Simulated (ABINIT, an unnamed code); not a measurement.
Two runs on Rb2NaYF6 (Fm-3m).

It takes space group Fm-3m (No. 225, cubic). Conventional cell: a = 8.895 Å, b = 8.895 Å, c = 8.895 Å, α = 90.00°, β = 90.00°, γ = 90.00°. Nearest to Rb lie 12 F at 3.15 Å. Nearest to Na lie 6 F at 2.28 Å. Nearest to Y lie 6 F at 2.17 Å. Nearest to F lie 1 Y at 2.17 Å and 1 Na at 2.28 Å and 4 Rb at 3.15 Å. Farther neighbours and most contacts between anions are not listed.

```
Rb Na Y F
1.0
     0.00000    4.44750    4.44750
     4.44750    0.00000    4.44750
     4.44750    4.44750    0.00000
Rb Na Y F
2 1 1 6
Direct
  0.25000 0.25000 0.25000
  0.75000 0.75000 0.75000
  0.50000 0.50000 0.50000
  0.00000 0.00000 0.00000
  0.75600 0.24400 0.24400
  0.24400 0.75600 0.24400
  0.24400 0.75600 0.75600
  0.75600 0.24400 0.75600
  0.24400 0.24400 0.75600
  0.75600 0.75600 0.24400
```

The cell and positions come from the Crystallography Open Database and are kept as given unless a step says otherwise.

The first (ABINIT, G0W0 on PBEsol, norm-conserving files, 2×2×2 mesh, 187 bands, screening to 141.5 eV, Godby-Needs plasmon pole) moved the gap on the mesh from 6.52 eV to 9.85 eV.

Question: What gap does the second give (ABINIT, G0W0 on PBEsol, norm-conserving files, 2×2×2 mesh, 187 bands, screening to 141.5 eV, contour deformation)?

9.82 eV, that is −0.03 eV from the first. These two treatments agree here; that need not hold for other pole counts or grids.

In the G0W0 run levels were corrected at 1 k point alone, so a gap called «on the mesh» is the least over those, and an edge elsewhere would be missed.

The 2×2×2 mesh is coarse for this cell, which bears on the long-range parts of exchange and screening.

Wall times in the study that this comes from, which may hold more runs than are used here (ABINIT, PBEsol, Rb2NaYF6, 10 atoms, cutoff 38 Ha), on shared hosts:

| run | k-mesh | bands | screening cutoff | frequencies | hardware | wall time |
| --- | --- | --- | --- | --- | --- | --- |
| SCF | 4×4×4 | – | – | – | 8 MPI ranks of Intel Xeon Platinum 8259CL at 2.50GHz (Skylake/Cascade Lake) | 91 s |
| states at fixed density | 2×2×2 | 440 | – | – | 3 MPI ranks × 2 threads of Intel Xeon Platinum 8259CL at 2.50GHz (Skylake/Cascade Lake) | 8.7 min |
| screening | 2×2×2 | 187 | 5.2 Ha | plasmon pole | 8 MPI ranks of Intel Xeon Platinum 8259CL at 2.50GHz (Skylake/Cascade Lake) | 84 s |
| G0W0 self-energy | 2×2×2 | 187 | 5.2 Ha | plasmon pole | 8 MPI ranks of Intel Xeon Platinum 8259CL at 2.50GHz (Skylake/Cascade Lake) | 24 s |
| screening | 2×2×2 | 187 | 5.2 Ha | – | 8 MPI ranks of Intel Xeon Platinum 8259CL at 2.50GHz (Skylake/Cascade Lake) | 2 min |
| G0W0 self-energy | 2×2×2 | 187 | 5.2 Ha | contour deformation | 8 MPI ranks of Intel Xeon Platinum 8259CL at 2.50GHz (Skylake/Cascade Lake) | 19 s |

Each time is that of one step. Some steps read the files of earlier runs, which need not all be listed here.

[Paths, hosts, dates, memory and timing lines, banners, echoed tables and standing remarks are left out of the program output.]

[Logs are printed without paths, hosts, clocks, repeated set-up lines and the standing remarks that a program may print on its own settings, such as how far it seeks lower states.]

[Runs of the session that timed out or met a known fault of the program may be left out.]

[Hosts, paths, dates, database ids (printed as entryN), source tags and the programs' standing remarks are cut or masked in the printed files.]

[G0W0 gaps are taken among the corrected bands and points alone; a level outside them can change the order at an edge.]

[Where the unnamed code stands beside ABINIT at settings called matched, ABINIT's density can come from a denser mesh and the files from another edition; pairs whose starting gaps differed by over 0.03 eV were left out, so agreement reads better than it is.]
